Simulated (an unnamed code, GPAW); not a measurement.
# How little is enough? Convergence of the optics of PbO2 (model structure)

Which mesh, basis and number of bands does the spectrum of PbO2 (model structure) need? The cell is first relaxed with the unnamed code.

Calculated with GPAW 26.7.0; DFT, PBE, plane-wave PAW (GPAW data sets), scalar-relativistic, RPA, optical limit.

## (1) The starting structure

The cell holds 3 atoms: 1 Pb and 2 O. Its edges and angles: a = 3.309 Å, b = 3.309 Å, c = 27.956 Å, α = 90.0°, β = 90.0°, γ = 60.0°. All Sn replaced by Pb in a single layer of SnO2. Vacuum lies along c. The height across the vacuum is the one that the program set for its solve, not the one typed.

## (2) Relaxation

The structure was built or cut out here, so it is relaxed before any spectrum is computed.

The input, input.yaml:

```yaml
crystal:
  lattice:
    - [3.3093720308, -2.9e-09, 0.0]
    - [1.6546860179, 2.8660002478, 0.0]
    - [0.0, 0.0, 18.03074667]
  atoms:
    - { symbol: Pb, position: [0.3333333333, 0.3333333333, 0.5] }
    - { symbol: O, position: [0.0, 0.0, 0.44237743] }
    - { symbol: O, position: [0.6666666667, 0.6666666667, 0.55762257] }
  periodic: [true, true, false]
kpoints:
  mp_grid: { grid: [8, 8, 1] }
scf:
  occupations: { method: fermi_dirac, width: 0.05 }
hamiltonian:
  xc: pbe
output:
  forces: true
  stress: true
relax:
  f_tol: 0.02
  max_steps: 50
  cell: {}
```

On the command line:

```bash
> dft run input.yaml --threads 1 --pin off --max-ram 5120MiB --backend cpu --events-out ev --progress --plain --runs-dir out
```

Numbers of over 12 decimals in the logs are rounded to 6 here.

Output:

```text
[...]
F+E_penalty+E_count = -13038.43642456 eV   max|allowed force component| = 3.981e-4 eV/Å   (the final SCF, on the basis selected at the relaxed cell)
  cell:  # Å, volume = 282.0621 Å³
    - [3.413267, -2.9842106686830684e-9, 0]
    - [1.706633, 2.955976, 0]
    - [0, 0, 27.955912]
  atoms:
    - { symbol: Pb, position: [0.333333, 0.333333, 0.322485] }
    - { symbol: O, position: [4.444805133485256e-19, 0, 0.284500] }
    - { symbol: O, position: [0.666667, 0.666667, 0.360471] }
[key lines of the parts left out:]
SCF converged after 5 iterations
Free energy (F): -13038.436425 eV
Fermi energy:    -7.365865 eV
P = ½ c Tr σ = 0.0266 N/m
```

Elapsed: 18 s, on 1 thread of Arm Neoverse V1, shared host; peak memory 0.44 GiB.

The relaxation ends with a largest force component of 4.0e-4 eV/Å.

## (3) Ground state

First the ground state: is it a metal or has it a gap?

The cell differs from the one that the last finished run ended in (c 27.956 → 18.031 Å).

The input, gs.py:

```python
from ase import Atoms
from ase.dft.bandgap import bandgap
from gpaw import GPAW, PW, FermiDirac

atoms = Atoms(['Pb', 'O', 'O'],
              cell=[[3.413266840195, -0.000000003001, 0.000000000000],
                    [1.706633422697, 2.955975792004, 0.000000000000],
                    [0.000000000000, 0.000000000000, 18.030746670000]],
              scaled_positions=[[0.333333333333, 0.333333333333, 0.500000000000],
                                [0.000000000000, 1.000000000000, 0.441104703700],
                                [0.666666666667, 0.666666666667, 0.558895296300]],
              pbc=[True, True, False])
atoms.calc = GPAW(mode=PW(500), xc='PBE', kpts={'size': (8, 8, 1), 'gamma': True},
                  occupations=FermiDirac(0.05), maxiter=150, txt='gs.txt')
print('energy (eV)', atoms.get_potential_energy())
print('Fermi level (eV)', atoms.calc.get_fermi_level())
print('valence electrons', atoms.calc.get_number_of_electrons())
print('gap (eV)', bandgap(atoms.calc, output=None)[0])
print('direct gap (eV)', bandgap(atoms.calc, direct=True, output=None)[0])
atoms.calc.write('gs.gpw')
```

On the command line:

```bash
> OMP_NUM_THREADS=1 python gs.py
```

Output:

```text
__  _  _
 | _ |_)|_||  |
 |__||  | ||/\| - 26.7.0

Versions:
  Python: 3.12.14
  ASE:    3.29.0
  Numpy:  2.5.5
  Scipy:  1.18.1
  Libxc:  7.0.0

Input parameters:
  mode=PW(ecut=500.0),
  kpts=MonkhorstPack(size=(8, 8, 1), gamma=True),
  maxiter=150,
  occupations=Occupations(name='fermi-dirac', width=0.05, fixmagmom=False),
  xc=XC(name='PBE')

Diagonalizing LCAO Hamiltonian
Converting LCAO to pw mode

            O

[...]
|         15 |         2.852 |     0.000 |
|         16 |         4.613 |     0.000 |

Gap: 1.300 eV
Transition (v -> c):
  (s=0, k=7, n=12, [0.50, 0.25, 0.00]) -> (s=0, k=0, n=13, [0.00, 0.00, 0.00])
Direct/indirect transitions are different
Direct gap: 1.642 eV
Transition at: (s=0, k=0, n=12, [0.00, 0.00, 0.00])
vacuum-level: 2.996  # V

--- standard output ---
energy (eV) -15.595281
Fermi level (eV) -4.372238
valence electrons 26.0
gap (eV) 1.300057
direct gap (eV) 1.642205
[key lines of the parts left out:]
Converged in 10 steps
Free energy:     -15.595282
dipole moment: (-17.705908, -10.222511, 0.000018)  # |e|*Ang
```

There is a gap, 1.30 eV on this mesh (points off the mesh can give less), so no carriers' term is needed.

## (4) Bands for the response

At the fixed density, many empty bands are solved on the mesh of the response, since the spectrum sums over them.

The input, nscf.py:

```python
from ase.dft.bandgap import bandgap
from gpaw import GPAW, FermiDirac

calc = GPAW('gs.gpw').fixed_density(kpts={'size': (19, 19, 1), 'gamma': True}, nbands=60, convergence={'bands': 54},
                                    occupations=FermiDirac(0.001), txt='nscf.txt')
print('gap (eV)', bandgap(calc, output=None)[0])
print('direct gap (eV)', bandgap(calc, direct=True, output=None)[0])
print('top band over the Fermi level (eV)', min(calc.get_eigenvalues(kpt=k)[53] for k in range(len(calc.get_ibz_k_points()))) - calc.get_fermi_level())
calc.write('full.gpw', mode='all')
```

On the command line:

```bash
> OMP_NUM_THREADS=1 python nscf.py
```

Output:

```text
Diagonalizing LCAO Hamiltonian
Converting LCAO to pw mode
convergence criteria:
- Maximum integral of absolute [eigenst]ate change: 4e-08 eV^2 / valence electron
maximum number of iterations: 150

SCF iterations
|iter     |      energy | eigst |  dens |
|iter:   1||             | +3.64 |       |
|iter:   2||             | +2.27 |       |
|iter:   3||             | +1.31 |       |
[...]
|iter:  14||             | -6.87 |       |
|iter:  15||             | -7.37 |       |
|iter:  16||             | -7.72c|       |
SCF steps: 16
  __  _  _
 | _ |_)|_||  |
 |__||  | ||/\| - 26.7.0

Versions:
  Python: 3.12.14
  ASE:    3.29.0
  Numpy:  2.5.5
  Scipy:  1.18.1
  Libxc:  7.0.0

Input parameters:
  mode=PW(ecut=500.0),
  convergence={'bands': 54},
  gpts=array([18, 18, 96]),
  kpts=MonkhorstPack(size=(19, 19, 1), gamma=True),
  maxiter=150,
  nbands=60,
  occupations=Occupations(name='fermi-dirac', width=0.001, fixmagmom=False),
  parallel={},
  xc=XC(name='PBE')

--- standard output ---
gap (eV) 1.296995
direct gap (eV) 1.642205
top band over the Fermi level (eV) 24.781652
```

## (5) Dielectric function, RPA

Transitions between filled and empty bands, summed over the zone, give the optical response, so mesh, band count and broadening shape it.

The induced potential is part of this response.

The input, df.py:

```python
from gpaw.response.df import DielectricFunction

df = DielectricFunction('full.gpw', frequencies={'type': 'nonlinear', 'domega0': 0.03, 'omega2': 8},
                        ecut=60,
                        eta=0.15,
                        nbands=54,
                        truncation='2D',
                        txt='df.txt')
for direction in ['x']:
    df.get_polarizability(xc='RPA', direction=direction, filename=f'df_{direction}.csv')
```

On the command line:

```bash
> OMP_NUM_THREADS=1 python df.py
```

Output:

```text
Using integrator: PointIntegrator
NonLinearFrequencyDescriptor(from 0.000 to 45.517 eV, 453 points)
Nonperiodic BCs:  [False False  True]
Using integrator: PointIntegrator
NonLinearFrequencyDescriptor(from 0.000 to 45.517 eV, 453 points)
Nonperiodic BCs:  [False False  True]

Calculating chi0 body with:
    Ground state adapter containing:
    Number of spins: 1
    Number of kpoints: 361
    Number of irreducible kpoints: 40
    Number of completely occupied states: 13
    Number of partially occupied states: 13

    Linear response parametrization:
    q_c: [0.0, 0.0, 0.0]
[...]
Calculating chi0 optical extensions with:
    Ground state adapter containing:
    Number of spins: 1
    Number of kpoints: 361
    Number of irreducible kpoints: 40
    Number of completely occupied states: 13
    Number of partially occupied states: 13

    Linear response parametrization:
    Number of frequency points: 453
    Planewave cutoff: 60.0
    Number of bands: 54
    Number of planewaves: 191
    Broadening (eta): 0.15
Integrating chi0 head and wings.

Symmetries of q_c:
    Direct symmetries (Uq -> q): 6
    Indirect symmetries (TUq -> q): 6
In total 12 allowed symmetries.

40 groups of equivalent kpoints. 88.919668% reduction.

Integral kind: spectral function wings
```

The absorbance of the free sheet, E ∥ x has structure finer than the step of the table below, so its rows give means over 0.5 eV, whole bins alone (the curve runs from 0 to 15.0 eV). Peaks (eV: height): 6.87: 17.4, 11.40: 7.42.

Values under the direct gap are tails of Lorentzian lines. Absorbance of the free sheet, E ∥ x against photon energy; means over each step:

photon energy (eV), absorbance of the free sheet, E ∥ x (%) and a bar:
```
      0.5        0.0 
      1.0        0.0 
      1.5        0.1 
      2.0        0.5 #
      2.5        2.1 #####
      3.0        3.4 #######
      3.5        3.6 ########
      4.0        3.3 #######
      4.5        3.7 ########
      5.0        4.1 #########
      5.5        6.6 ##############
      6.0        9.1 ####################
      6.5       10.6 #######################
      7.0       13.8 ##############################
      7.5        6.5 ##############
      8.0        4.2 #########
      8.5        3.7 ########
      9.0        3.3 #######
      9.5        3.1 #######
     10.0        4.2 #########
     10.5        4.8 ##########
     11.0        6.0 #############
     11.5        7.0 ###############
     12.0        5.2 ###########
     12.5        4.4 #########
     13.0        4.4 #########
     13.5        4.8 ##########
     14.0        5.1 ###########
     14.5        4.7 ##########
```

## (6) K-mesh of the sum at mesh points

A plain sum over mesh points converges slowly, because sharp features of the joint density of states are sampled at few places.

df.py is that of step 5.

Each run of this series follows a band step on its own mesh, and only the first axis is run.

```tsv
k-mesh of the sum at mesh points	static polarisability along x (Å)	against the last (%)	curve against the last (%)
8×8×1	1.972	+0.16	20.8
10×10×1	1.971	+0.08	11.9
13×13×1	1.968	-0.05	7.1
19×19×1	1.969	+0.00	0.0
```

The curve's departure is the area between Im ε of a run and of the last, over the area under the last, as far as both reach.

The absorbance of the free sheet has structure finer than the step of the table below, so its rows give means over 0.5 eV, whole bins alone (the curve runs from 0 to 15.0 eV). Peaks (eV: height): 8×8×1 3.26: 6.63, 4.56: 5.64, 6.07: 11.3, 6.82: 17.6, 7.38: 12.0, 11.03: 7.13, 13.86: 6.21; 13×13×1 6.87: 16.3, 11.33: 7.56; 19×19×1 6.87: 17.4, 11.40: 7.42.

The runs together. The absorbance of the free sheet by photon energy; means over each step:

```tsv
photon energy (eV)	8×8×1 (%)	13×13×1 (%)	19×19×1 (%)
0.5	0.00638	0.00634	0.00635
1.0	0.0295	0.0295	0.0296
1.5	0.107	0.122	0.122
2.0	0.672	0.521	0.527
2.5	1.94	2.14	2.15
3.0	3.41	3.26	3.42
3.5	4.04	3.83	3.55
4.0	2.25	3.11	3.35
4.5	4.80	3.73	3.66
5.0	3.36	4.03	4.07
5.5	6.72	6.73	6.62
6.0	9.55	9.17	9.13
6.5	10.6	10.6	10.6
7.0	12.4	13.9	13.8
7.5	8.03	6.43	6.54
8.0	3.44	4.06	4.23
8.5	4.49	3.74	3.67
9.0	2.72	3.35	3.33
9.5	2.95	3.00	3.09
10.0	4.61	4.24	4.18
10.5	4.41	4.78	4.80
11.0	6.44	6.06	6.02
11.5	6.64	6.92	6.95
12.0	5.52	5.26	5.25
12.5	4.33	4.36	4.36
13.0	4.06	4.42	4.37
13.5	4.90	4.70	4.78
14.0	5.22	5.13	5.06
14.5	4.25	4.63	4.66
```

Even the cheapest run, 8×8×1, lies within 1 % of the last. The curve still moves by 7 % between the last two runs.

## (7) Number of bands

Each empty band adds transitions at higher energy and a little to the static response.

Changes to df.py since step 6:

```diff
@@ -5,3 +5,3 @@
                         eta=0.15,
-                        nbands=54,
+                        nbands=16,
                         truncation='2D',
```

The other runs of the series differ from it in this setting alone.

```tsv
number of bands	static polarisability along x (Å)	against the last (%)
16 bands	1.716	-12.87
19 bands	1.791	-9.04
25 bands	1.907	-3.14
38 bands	1.95	-0.95
54 bands	1.969	+0.00
```

The runs together. Absorbance of the free sheet against photon energy; read off at these points:

```tsv
photon energy (eV)	16 bands (%)	25 bands (%)	54 bands (%)
0.20	8.6e-4	8.7e-4	8.8e-4
0.40	0.00352	0.00357	0.00358
0.60	0.00832	0.00842	0.00845
0.80	0.0159	0.0161	0.0161
1.00	0.0275	0.0278	0.0279
1.20	0.0456	0.0461	0.0463
1.40	0.0772	0.0779	0.0782
1.60	0.147	0.148	0.149
1.80	0.286	0.288	0.290
2.00	0.495	0.499	0.502
2.20	0.824	0.829	0.833
2.40	1.50	1.51	1.52
2.60	2.92	2.93	2.95
2.80	2.94	2.95	2.96
3.00	3.77	3.79	3.80
3.20	3.25	3.26	3.27
3.40	3.93	3.95	3.96
3.47	4.02	4.04	4.05
3.60	3.36	3.37	3.38
3.80	3.13	3.15	3.16
4.00	3.28	3.29	3.30
4.20	3.50	3.52	3.53
4.40	3.71	3.72	3.73
4.60	3.60	3.60	3.60
4.80	3.83	3.83	3.84
5.00	4.21	4.20	4.20
5.20	4.15	4.15	4.17
5.40	5.88	5.87	5.89
5.60	7.28	7.27	7.30
```

From 38 bands on, the result stays within 1 % of the last run.

## (8) Local-field cutoff

This series holds local fields. The dielectric matrix grows with this cutoff, and its cost grows faster.

Changes to df.py since step 7:

```diff
@@ -3,5 +3,5 @@
 df = DielectricFunction('full.gpw', frequencies={'type': 'nonlinear', 'domega0': 0.03, 'omega2': 8},
-                        ecut=60,
+                        ecut=10,
                         eta=0.15,
-                        nbands=16,
+                        nbands=54,
                         truncation='2D',
```

The other runs of the series differ from it in this setting alone.

```tsv
local-field cutoff	static polarisability along x (Å)	against the last (%)	main peak (eV)	curve against the last (%)
10 eV	2.075	+7.55	6.83	11.9
20 eV	2.028	+5.12	6.85	8.6
40 eV	1.99	+3.18	6.86	6.0
60 eV	1.969	+2.08	6.87	3.8
100 eV	1.929	+0.00	6.89	0.0
```

The absorbance of the free sheet has structure finer than the step of the table below, so its rows give means over 0.5 eV, whole bins alone (the curve runs from 0 to 15.0 eV). Peaks (eV: height): 10 eV 6.82: 16.1, 11.33: 7.71; 40 eV 6.87: 16.7, 11.40: 7.47; 100 eV 6.87: 18.1, 11.40: 7.54.

The runs together. Absorbance of the free sheet against photon energy; means over each step:

```tsv
photon energy (eV)	10 eV (%)	40 eV (%)	100 eV (%)
0.5	0.00679	0.00655	0.00607
1.0	0.0317	0.0306	0.0283
1.5	0.131	0.127	0.117
2.0	0.570	0.553	0.500
2.5	2.32	2.26	2.02
3.0	3.58	3.52	3.27
3.5	3.71	3.60	3.42
4.0	3.61	3.39	3.22
4.5	3.99	3.68	3.57
5.0	4.64	4.18	3.88
5.5	7.74	6.88	6.18
6.0	9.90	9.21	8.84
6.5	11.2	10.6	10.4
7.0	12.7	13.3	14.5
7.5	6.10	6.27	6.93
8.0	4.09	4.09	4.40
8.5	3.62	3.56	3.80
9.0	3.35	3.23	3.45
9.5	3.24	3.03	3.18
10.0	4.52	4.16	4.23
10.5	5.19	4.79	4.86
11.0	6.61	6.08	6.08
11.5	7.06	6.97	7.09
12.0	5.31	5.28	5.30
12.5	4.56	4.41	4.36
13.0	4.95	4.47	4.33
13.5	5.52	4.88	4.73
14.0	5.59	5.11	5.02
14.5	5.14	4.72	4.59
```

The last two runs still differ by 2.1 %, so the local-field cutoff isn't converged to 1 % within this series. The whole curve is within 5 % from 60 eV on.

## (9) Summary of results

- k-mesh of the sum at mesh points: 8×8×1 (1.972 Å)
- number of bands: 38 bands (1.950 Å)
- local-field cutoff: not converged (1.929 Å)

**Reading.** Settings that hold the static response within 1 %: number of bands: 38 bands; k-mesh of the sum at mesh points: 8×8×1. Not converged here: local-field cutoff. The static response is most sensitive to the number of bands, where the cheapest run is off by 12.9 %. For the whole curve within 5 %: local-field cutoff: 60 eV. Converging each setting alone doesn't prove that they hold together. Convergence concerns the numerics only. Excitons and phonon-assisted transitions are missing; PBE gaps are as a rule too small, which pulls the onset down and the polarisability up, while the missing spin-orbit coupling works the other way with such heavy atoms. Spin-orbit coupling is left out although heavy atoms are present. The sum runs over mesh points, so small or evenly spaced maxima can still be ripples of the mesh. GPAW gives the polarisability directly, with the Coulomb interaction cut off across the sheet. The mesh misses the corner K of the hexagonal zone, so gaps read from it can be too wide where band edges lie there. In this version of GPAW the matrix elements of the optical limit are incomplete, which can lower ε − 1 by up to a tenth where first-row anions or d states rule, and shift it by more in d metals. Besides steps told in other documents, this task had 1 step that the program refused or didn't finish; those not told in a step above aren't shown.

[Machine, clock and banner lines and Python warnings are left out of the logs.]

[Logs are printed without paths, hosts, clocks, repeated set-up lines and the standing remarks that a program may print on its own settings, such as how far it seeks lower states.]

[Hosts, paths, dates, database ids (printed as entryN), source tags and the programs' standing remarks are cut or masked in the printed files.]
